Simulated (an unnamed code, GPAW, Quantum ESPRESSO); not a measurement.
# Bands by layer and vacuum level of monolayer GeS2, part 8 of 8

How far below the vacuum do the levels of monolayer GeS2 lie, and where along the normal do they sit?

unnamed code, Quantum ESPRESSO 7.5 and GPAW 26.7.0; DFT, LDA, plane-wave PAW, default files, scalar-relativistic (the session's first sound run).

So far. Step 4 (Layer-resolved bands, DOS and potential): The largest force component on a free atom is 0.077 eV/Å. The relaxation held a dispersion term that this run leaves out, so the two needn't agree; the term doesn't enter the levels.

## (10) The same cell in GPAW

This step: DFT, LDA, PAW datasets of GPAW, plane waves, scalar-relativistic (GPAW 26.7.0).

GPAW, with its own PAW datasets and plane waves, is a further check on the main run's cell.

Contents of run.py:

```python
import json
import numpy as np
from ase import Atoms
from ase.parallel import paropen
from gpaw import GPAW, PW, FermiDirac, Mixer, MixerDif, setup_paths

atoms = Atoms(['S', 'Ge', 'S'],
              cell=[[3.393796, 0.0, -0.0], [0.0, 3.393796, 0.0], [-0.0, 0.0, 17.809972]],
              scaled_positions=[[0.5, 0.0, 0.57961], [0.0, 0.0, 0.5], [-0.0, 0.5, 0.42039]],
              pbc=(True, True, True))
params = dict(mode=PW(420),
              xc='LDA',
              kpts={'size': (8, 8, 1), 'gamma': True},
              occupations=FermiDirac(0.02),
              nbands=-8,
              maxiter=200,
              txt='gs.txt',
              mixer=Mixer(0.05, 8, 80))
atoms.calc = calc = GPAW(**params)
atoms.get_potential_energy()
ef = calc.get_fermi_level()
nk, ns = len(calc.get_ibz_k_points()), calc.get_number_of_spins()
out = dict(free=atoms.get_potential_energy(force_consistent=True), ef=ef, nel=calc.get_number_of_electrons(), cell=atoms.cell[:], frac=atoms.get_scaled_positions(wrap=False),
           eig=[[calc.get_eigenvalues(k, s) for k in range(nk)] for s in range(ns)], forces=atoms.get_forces(apply_constraint=False))
out['v'] = calc.get_electrostatic_potential().mean(axis=(0, 1))
out['site_potential'] = calc.get_atomic_electrostatic_potentials()
dos = calc.dos(shift_fermi_level=False)
e = ef + np.arange(-30, 12, 0.05)
out['e'], out['dos'] = e - ef, dos.raw_dos(e, width=0.12)
kpts = [[0.5, 0.5, 0.0], [0.475, 0.475, 0.0], [0.45, 0.45, 0.0], [0.425, 0.425, 0.0], ..., [0.5, 0.464286, 0.0]]  # list cut here
bands = calc.fixed_density(kpts=kpts, symmetry='off', txt='bands.txt', convergence={'bands': -2})
out['band_e'] = [[bands.get_eigenvalues(k, s) for k in range(len(kpts))] for s in range(ns)]
bands.write('bands.gpw', mode='all')
with paropen('out.json', 'w') as f:
    json.dump(out, f, default=lambda a: a.tolist())
```

Command:

```bash
$ OMP_NUM_THREADS=1 mpirun -n 4 gpaw python run.py > run.log
```

Numbers of over 12 decimals in the logs are rounded to 6 here.

Log:

```text
__  _  _
 | _ |_)|_||  |
 |__||  | ||/\| - 26.7.0

units:  Angstrom and eV
cores:  4
OpenMP: True

Versions:

Paths:

Git-hashes:

OMP_NUM_THREADS: 1

Environment variables:
  GPAW_CPUPY:          False
  GPAW_DEBUG:          False
  GPAW_MPI_BACKEND:    cgpaw
  GPAW_MPI_OPTIONS:    None
  GPAW_NO_C_EXTENSION: False
  GPAW_NO_GPU_MPI:     False
  GPAW_TRACE:          False
  GPAW_USE_GPUS:       False

Input parameters:
  mode=PW(ecut=420.0),
  kpts=MonkhorstPack(size=(8, 8, 1), gamma=True),
  maxiter=200,
  mixer=Pulay(name='pulay', nmaxold=8, beta=0.05, weight=80, sigma=0.015, g_ss=None),
  nbands=-8,
  occupations=Occupations(name='fermi-dirac', width=0.02, fixmagmom=False),
  xc=XC(name='LDA')

Diagonalizing LCAO Hamiltonian
Converting LCAO to pw mode
   .-------.
  /|       |
 * |       |
 | |       |
 | |       |
 | |       |
 | |       |
 | |       |
 | |       |
 | |       |
 | |       |
 | | S     |
 | |       |
 Ge|       |
 |S|       |
 | |       |
 | |       |
 | |       |
 | |       |
 | |       |
 | |       |
 | |       |
 | .-------.
 |/       /
 *-------*

Atoms  # Å, Bohr magnetons
|   | symbol |        x |        y |         z |    initial magnetic moments |
|---|--------|----------|----------|-----------|-----------------------------|
| 0 |      S | 1.696898 | 0.000000 | 10.322838 | ( 0.0000,  0.0000,  0.0000) |
| 1 |     Ge | 0.000000 | 0.000000 |  8.904986 | ( 0.0000,  0.0000,  0.0000) |
| 2 |      S | 0.000000 | 1.696898 |  7.487134 | ( 0.0000,  0.0000,  0.0000) |

Unit cell  # Å
| periodic |         x |        y |         z |   lengths |    angles |
|----------|-----------|----------|-----------|-----------|-----------|
|      yes |  3.393796 | 0.000000 | -0.000000 |  3.393796 | 90.000000 |
|      yes |  0.000000 | 3.393796 |  0.000000 |  3.393796 | 90.000000 |
|      yes | -0.000000 | 0.000000 | 17.809972 | 17.809972 | 90.000000 |

Number of symmetries: 8
Symmetry operations  # r_c * U_cc + t_c -> r_c
|   | kind |            matrix            |
|---|------|------------------------------|
| 0 |  E   |  1, 0, 0,  0, 1, 0,  0, 0, 1 |
| 1 |  σ   |  1, 0, 0,  0,-1, 0,  0, 0, 1 |
| 2 |  C2  |  0, 1, 0,  1, 0, 0,  0, 0,-1 |
| 3 |  S4  |  0, 1, 0, -1, 0, 0,  0, 0,-1 |
| 4 |  S4  |  0,-1, 0,  1, 0, 0,  0, 0,-1 |
| 5 |  C2  |  0,-1, 0, -1, 0, 0,  0, 0,-1 |
| 6 |  σ   | -1, 0, 0,  0, 1, 0,  0, 0, 1 |
| 7 |  C2  | -1, 0, 0,  0,-1, 0,  0, 0, 1 |

BZ-sampling:
  Number of BZ points: 64
  Number of IBZ points: 15

  Monkhorst-Pack size: [8, 8, 1]
  Monkhorst-Pack shift: [0.0625, 0.0625, 0.0]

K-points  # in reciprocal-cell coordinates
|     |                                coordinates |     weight |
|-----|--------------------------------------------|------------|
|   0 | (  0.00000000,   0.00000000,   0.00000000) | 0.01562500 |
|   1 | (  0.12500000,   0.00000000,   0.00000000) | 0.06250000 |
|   2 | (  0.12500000,   0.12500000,   0.00000000) | 0.06250000 |
|   3 | (  0.25000000,   0.00000000,   0.00000000) | 0.06250000 |
|   4 | (  0.25000000,   0.12500000,   0.00000000) | 0.12500000 |
|   5 | (  0.25000000,   0.25000000,   0.00000000) | 0.06250000 |
|   6 | (  0.37500000,   0.00000000,   0.00000000) | 0.06250000 |
|   7 | (  0.37500000,   0.12500000,   0.00000000) | 0.12500000 |
|   8 | (  0.37500000,   0.25000000,   0.00000000) | 0.12500000 |
|   9 | (  0.37500000,   0.37500000,   0.00000000) | 0.06250000 |
| ... |                                            |            |
|  14 | (  0.50000000,   0.50000000,   0.00000000) | 0.01562500 |

Plane wave coefficients: 4036
Cutoff: 420.0 eV

Spin-components: 1 (collinear spins)
Bands:           16
Projectors:      15
Spin-degeneracy: 2
Datatype:        complex128

  Storage: CPU
  Wave functions: 15_479_040 bytes (3_869_760 per core)
  Projectors: 21_283_680 bytes (5_320_920 per core)

Parallelization:
  kpt:    4
  domain: 1
  band:   1

Density:
  Valence electrons: 16.0
  Components: 1
  Grid points: [18 18 90]
  Charge: 0.0  # |e|

Potential:
  Grid points: [18 18 90]

species:
  S:
    name:    Sulfur
    Z:       16.0
    valence: 6
    core:    10
    charge:  0.0  # [|e|]
    file:    S.LDA.gz
    compensation charges:
      type: gauss
      rc: 0.24  # [Å]
      lmax: 2
    cutoffs:
      filter: 1.77  # [Å]
      core: 1.66  # [Å]
    projectors
    | kind |    occ | energy [eV] | rcut [Å] |
    |------|--------|-------------|----------|
    |   3s |  2.000 |     -17.278 |    0.974 |
    |   3p |  4.000 |      -7.106 |    0.979 |
    |    s |        |       9.933 |    0.974 |
    |    p |        |      20.105 |    0.979 |
    |    d |        |       0.000 |    0.900 |

    Using partial waves for S as LCAO basis

  Ge:
    name:    Germanium
    Z:       32.0
    valence: 4
    core:    28
    charge:  0.0  # [|e|]
    file:    Ge.LDA.gz
    compensation charges:
      type: gauss
      rc: 0.32  # [Å]
      lmax: 2
    cutoffs:
      filter: 1.77  # [Å]
      core: 3.42  # [Å]
    projectors
    | kind |    occ | energy [eV] | rcut [Å] |
    |------|--------|-------------|----------|
    |   4s |  2.000 |     -11.940 |    1.005 |
    |   4p |  2.000 |      -4.047 |    1.005 |
    |    s |        |      15.272 |    1.005 |
    |    p |        |      23.164 |    1.005 |
    |    d |        |       0.000 |    1.005 |

    Using partial waves for Ge as LCAO basis

Reference energy: -78666.985601  # eV

eigensolver:
  PPCG
  Converge bands: occupied
  niter=2

density mixing:
  Pulay-Mixer
  Linear mixing parameters: 0.05
  Old densities: 8
  Fourier metric: weight=80, sigma=0.015

occupation numbers:
  Fermi-Dirac:
    width: 0.0200  # eV

poisson solver:
  ecut: 3360.0  # eV

xc functional:
  name: None

convergence criteria:
- Maximum [total energy] change in last 3 cyles: 0.0005 eV / valence electron
- Maximum integral of absolute [dens]ity change: 0.0001 electrons / valence electron
- Maximum integral of absolute [eigenst]ate change: 4e-08 eV^2 / valence electron
maximum number of iterations: 200

SCF iterations
|iter     |      energy | eigst |  dens |
|---------|-------------|-------|-------|
|iter:   1|  -15.638616 | -0.05 |       |
|iter:   2|  -15.575112 | -1.61 | -0.93 |
|iter:   3|  -15.238581 | -1.91 | -0.97 |
|iter:   4|  -15.213145 | -2.66 | -1.27 |
|iter:   5|  -15.192320 | -2.46 | -1.42 |
|iter:   6|  -15.197529 | -3.05 | -1.79 |
|iter:   7|  -15.185925 | -3.13 | -1.86 |
|iter:   8|  -15.185972 | -4.62 | -2.72 |
|iter:   9|  -15.185880c| -4.66 | -2.73 |
|iter:  10|  -15.185850c| -5.65 | -3.11 |
|iter:  11|  -15.185850c| -6.85 | -3.78 |
|iter:  12|  -15.185850c| -7.37 | -3.98 |
|iter:  13|  -15.185850c| -7.96c| -4.62c|

Converged in 13 steps
Energy contributions relative to reference atoms: (reference = -78666.985601)

Energy contributions:
  Kinetic:          29.083259
  Coulomb:         -26.768735
  Zero:              0.071430
  External:          0.000000
  Xc:              -17.571804
  Entropy:          -0.000000
  Spinorbit:         0.000000
  ----------------------------
  Free energy:     -15.185850
  Extrapolated:    -15.185850

dipole moment: (-21.951359, -21.951359, 0.000562)  # |e|*Ang

Fermi level: -1.839
Eigenvalues  # (at kpt = [0.000, 0.000, 0.000])
| band index |      eig [eV] | occ [0-2] |
|------------|---------------|-----------|
|          0 |       -17.678 |     2.000 |
|          1 |       -15.469 |     2.000 |
|          2 |        -8.819 |     2.000 |
|          3 |        -5.626 |     2.000 |
|          4 |        -5.626 |     2.000 |
|          5 |        -4.887 |     2.000 |
|          6 |        -2.866 |     2.000 |
|          7 |        -2.866 |     2.000 |
|          8 |        -0.910 |     0.000 |
|          9 |        -0.534 |     0.000 |
|         10 |         2.452 |     0.000 |
|         11 |         2.911 |     0.000 |
|         12 |         3.267 |     0.000 |
|         13 |         3.488 |     0.000 |
|         14 |         3.488 |     0.000 |
|         15 |         4.354 |     0.000 |

Gap: 1.473 eV
Transition (v -> c):
  (s=0, k=10, n=7, [0.50, 0.00, 0.00]) -> (s=0, k=0, n=8, [0.00, 0.00, 0.00])
Direct/indirect transitions are different
Direct gap: 1.687 eV
Transition at: (s=0, k=10, n=7, [0.50, 0.00, 0.00])

Forces  # eV/Ang
|       x |       y |        z |
|---------|---------|----------|
| 0.00000 | 0.00000 |  0.17191 |  # S    0
| 0.00000 | 0.00000 |  0.00000 |  # Ge   1
| 0.00000 | 0.00000 | -0.17191 |  # S    2

```

Numbers from this step:

```
free energy                                                         : -15.19 eV
Fermi energy                                                        : -1.839 eV
gap on the k-mesh                                                   : 1.473 eV
ionisation potential, upper face                                    : 5.601 eV
upper vacuum level less the lowest empty level (Kohn–Sham affinity) : 4.129 eV
ionisation potential, lower face                                    : 5.601 eV
```

A(k,E), total over k along the path and E. Zero: valence-band maximum.

Ten even steps from '0' (0.03 eV⁻¹) to '9' (2.91 eV⁻¹), each cell a mean:
```
001366433100000243442212453100
236631232300001211100000136632
774112323330002100000000111477
211232000353132111100023332112
444310000025654433333321013444
110000000002321100011100000011
000000000000000000000000000000
000000000000100011122210000000
000000000124554343322232000000
000000123575454210000012200000
000123445411012421000000231000
223432342110001134321111123322
322234322333333322355544432223
234433343223444576544443234432
985443211147774323444444444589
455532223652123100111123112454
011123345310001311000012543110
000011341000000133333334541000
222333210000000000111110023322
222210000000000000000000001222
000000001333333200000000000000
000000033110001230000000000000
```
Columns: k along the path (Å⁻¹) from 0 to 3.16; rows upwards: E (eV) from -7.16 to 4.03.

Peaks of A(k,E) at the labelled points: for each region the eleven nearest the zero at most, each over 6 % of that point's highest, and the highest may be left out; weight and spread sum the levels within three half widths or 0.3 eV, so near peaks share levels. Peaks of the spectral function, the first 40 of 49 rows:

| point | weight on | E (eV) | A (1/eV) | weight near the peak | rms spread of levels (eV) |
| --- | --- | --- | --- | --- | --- |
| M | total | -5.68 | 1.635 | 1 | 0 |
| M | total | -3.54 | 3.99 | 3 | 0.104 |
| M | total | -2.14 | 1.708 | 1 | 0 |
| M | total | 1.72 | 1.709 | 1 | 0 |
| M | total | 2.82 | 3.247 | 2 | 0 |
| M | top | -5.68 | 0.48 | 0.294 | 0 |
| M | top | -3.52 | 1.097 | 0.831 | 0.106 |
| M | top | -2.14 | 0.636 | 0.379 | 0 |
| M | top | 1.72 | 0.572 | 0.34 | 0 |
| M | top | 2.82 | 0.831 | 0.509 | 0 |
| M | middle | -5.68 | 0.239 | 0.142 | 0 |
| M | middle | -3.54 | 1.324 | 0.936 | 0.091 |
| M | middle | -2.14 | 0.13 | 0.06 | 0 |
| M | middle | 1.72 | 0.498 | 0.295 | 0 |
| M | middle | 2.82 | 0.771 | 0.473 | 0 |
| Γ | total | -6.44 | 1.615 | 1 | 0 |
| Γ | total | -3.24 | 3.321 | 2 | 0 |
| Γ | total | -2.52 | 1.855 | 1 | 0 |
| Γ | total | -0.48 | 3.248 | 2 | 0 |
| Γ | total | 1.48 | 2.014 | 2 | 0.188 |
| Γ | total | 1.82 | 2.01 | 2 | 0.188 |
| Γ | top | -6.44 | 0.518 | 0.321 | 0 |
| Γ | top | -3.24 | 0.781 | 0.464 | 0 |
| Γ | top | -2.52 | 0.555 | 0.308 | 0 |
| Γ | top | -0.48 | 1.157 | 0.717 | 0 |
| Γ | top | 1.48 | 0.407 | 0.388 | 0.188 |
| Γ | top | 1.82 | 0.389 | 0.388 | 0.188 |
| Γ | middle | -6.44 | 0.51 | 0.317 | 0 |
| Γ | middle | -3.24 | 0.991 | 0.606 | 0 |
| Γ | middle | -2.52 | 0.403 | 0.207 | 0 |
| Γ | middle | -0.48 | 0.289 | 0.17 | 0 |
| Γ | middle | 1.5 | 0.639 | 0.653 | 0.188 |
| Γ | middle | 1.82 | 0.655 | 0.653 | 0.188 |
| X | total | -5.04 | 1.64 | 1 | 0 |
| X | total | -3.44 | 1.774 | 1 | 0 |
| X | total | -2.62 | 2.188 | 2 | 0.159 |
| X | total | -2.38 | 2.151 | 2 | 0.159 |
| X | total | 0 | 1.651 | 1 | 0 |
| X | total | 1.68 | 1.648 | 1 | 0 |
| X | top | -5.04 | 0.468 | 0.288 | 0 |

From the valence-band maximum. Planar mean, electrostatic potential against z:

z (Å), planar mean, electrostatic potential (eV) and a bar from the least value:
```
      0.0        5.6 ##############################
      0.5        5.6 ##############################
      1.0        5.6 ##############################
      1.5        5.6 ##############################
      2.0        5.6 ##############################
      2.5        5.6 ##############################
      3.0        5.6 ##############################
      3.5        5.6 ##############################
      4.0        5.6 ##############################
      4.5        5.6 ##############################
      5.0        5.6 ##############################
      5.5        5.5 ##############################
      6.0        5.3 #############################
      6.5        3.9 ###########################
      7.0       -2.2 #################
      7.5      -12.9 
      8.0       -4.8 #############
      8.5       -7.2 #########
      9.0      -12.5 #
      9.5       -4.5 ##############
     10.0       -7.9 ########
     10.5      -10.3 ####
     11.0        1.1 #######################
     11.5        4.7 #############################
     12.0        5.4 ##############################
     12.5        5.6 ##############################
     13.0        5.6 ##############################
     13.5        5.6 ##############################
     14.0        5.6 ##############################
     14.5        5.6 ##############################
     15.0        5.6 ##############################
     15.5        5.6 ##############################
     16.0        5.6 ##############################
     16.5        5.6 ##############################
     17.0        5.6 ##############################
     17.5        5.6 ##############################
```

The DOS has structure finer than the step of the table below, so its rows give means over 0.5 eV, whole bins alone (the curve runs from -16.6 to 5.54 eV). Peaks (eV: height): -12.76: 4.45, -4.86: 3.60, -3.76: 3.09, -3.26: 4.13, -2.96: 3.22, 4.14: 3.40, 4.84: 3.47.

DOS against E, zero at the valence-band maximum; means over each step:

E (eV), DOS (states/eV/cell) and a bar:
```
    -16.0       0.00 
    -15.5       0.09 #
    -15.0       0.67 #######
    -14.5       0.81 #########
    -14.0       1.14 #############
    -13.5       0.70 ########
    -13.0       2.06 #######################
    -12.5       2.45 ###########################
    -12.0       0.08 #
    -11.5       0.00 
    -11.0       0.00 
    -10.5       0.00 
    -10.0       0.05 #
     -9.5       0.24 ###
     -9.0       0.52 ######
     -8.5       1.10 ############
     -8.0       0.55 ######
     -7.5       0.52 ######
     -7.0       0.50 #####
     -6.5       0.53 ######
     -6.0       0.08 #
     -5.5       0.77 ########
     -5.0       2.41 ##########################
     -4.5       0.85 #########
     -4.0       2.17 ########################
     -3.5       2.61 #############################
     -3.0       2.74 ##############################
     -2.5       2.01 ######################
     -2.0       1.90 #####################
     -1.5       1.33 ###############
     -1.0       1.10 ############
     -0.5       1.55 #################
      0.0       0.48 #####
      0.5       0.00 
      1.0       0.00 
      1.5       0.69 ########
      2.0       1.41 ###############
      2.5       1.68 ##################
      3.0       1.27 ##############
      3.5       1.38 ###############
      4.0       2.66 #############################
      4.5       1.75 ###################
      5.0       2.68 #############################
```

Levels are drawn here with a half width of 0.2 eV, so heights of A(k,E) don't compare between steps with other widths.

## (11) The programs side by side

Each program ran the same cell and functional with its own potentials and basis. Levels are from each run's zero of energy.

| quantity | unnamed code | QE | GPAW |
| --- | --- | --- | --- |
| ionisation potential, upper face (eV) | 5.60 | 5.61 | 5.60 |
| level at M (eV) | -3.32 | -3.31 | -3.33 |
| level at M (eV) | -2.13 | -2.13 | -2.13 |
| level at M (eV) | 1.72 | 1.72 | 1.72 |
| level at M (eV) | 2.83 | 2.83 | 2.82 |
| level at Γ (eV) | -2.49 | -2.49 | -2.50 |
| level at Γ (eV) | -0.48 | -0.48 | -0.48 |
| level at Γ (eV) | 1.46 | 1.47 | 1.47 |
| level at Γ (eV) | 1.86 | 1.86 | 1.85 |
| level at X (eV) | -2.63 | -2.63 | -2.65 |
| level at X (eV) | -2.33 | -2.32 | -2.33 |
| level at X (eV) | 0.00 | 0.00 | 0.00 |
| level at X (eV) | 1.68 | 1.68 | 1.69 |

## (12) Summary of results

| Property | Result |
| --- | --- |
| ionisation potential | 5.60 eV |
| electron affinity (Kohn–Sham) | 4.14 eV |

The valence top of monolayer GeS2 lies 5.60 eV below the vacuum and the lowest empty level 4.14 eV. The gap on the path is indirect, from X to Γ. The scalar-relativistic gap is 0.56 eV wider than in the crystal as given, the usual direction, since the bands that disperse along the stacking narrow in few sheets; relaxation of the sheet may add to it. At 21.2 eV the valence spectrum has its highest listed peaks within 10.8 eV at 0.6 eV (S 3p), 1.4 eV (S 3p), 2.4 eV (S 3p), 3.2 eV (S 3p) and 4.9 eV (S 3p). At 1486.7 eV the valence spectrum has its highest listed peaks within 13 eV at 2.4 eV (S 3p), 3.3 eV (S 3p), 4.9 eV (mixed, S 3p leading), 8.4 eV (mixed, Ge 4s leading) and 12.7 eV (S 3s), and the deeper Ge 3d line at 25.4 eV is higher still (without the spin–orbit splitting that a measurement shows). The shell named is the one with most of the intensity, cross sections included, not always the one with most states there. In the main run, from 1486.7 eV towards hard X-rays the S 3s share grows by 24 points, as its cross section falls more slowly with photon energy than those of the shells it gains on. With PBEsol, the ionisation potential moves from 5.60 to 5.45 eV. The plane-wave programs agree on the ionisation potential, upper face to 0.01 eV. Over the 12 levels in this table, those of QE differ from the unnamed code's by 0.004 eV on average and 0.009 eV at most, matching each to the nearest level within 0.3 eV. Over the 12 levels in this table, those of GPAW differ from the unnamed code's by 0.008 eV on average and 0.016 eV at most, matching each to the nearest level within 0.3 eV. The structure comes from a computed Materials Project entry, not from a measurement. Semilocal functionals put filled localised shells such as Ge 3d too near the top of the filled states. The affinity uses the Kohn–Sham gap, which is too small, so the true affinity is lower and the true ionisation potential usually higher.

[Logs are printed without paths, hosts, clocks, repeated set-up lines and the standing remarks that a program may print on its own settings, such as how far it seeks lower states.]

[Hosts, paths, dates, database ids (printed as entryN), source tags and the programs' standing remarks are cut or masked in the printed files.]

[Maps of the electrostatic potential energy from the unnamed code leave out the sawtooth potential of an applied field or a dipole correction, so their vacuum need not be flat; work functions include it.]
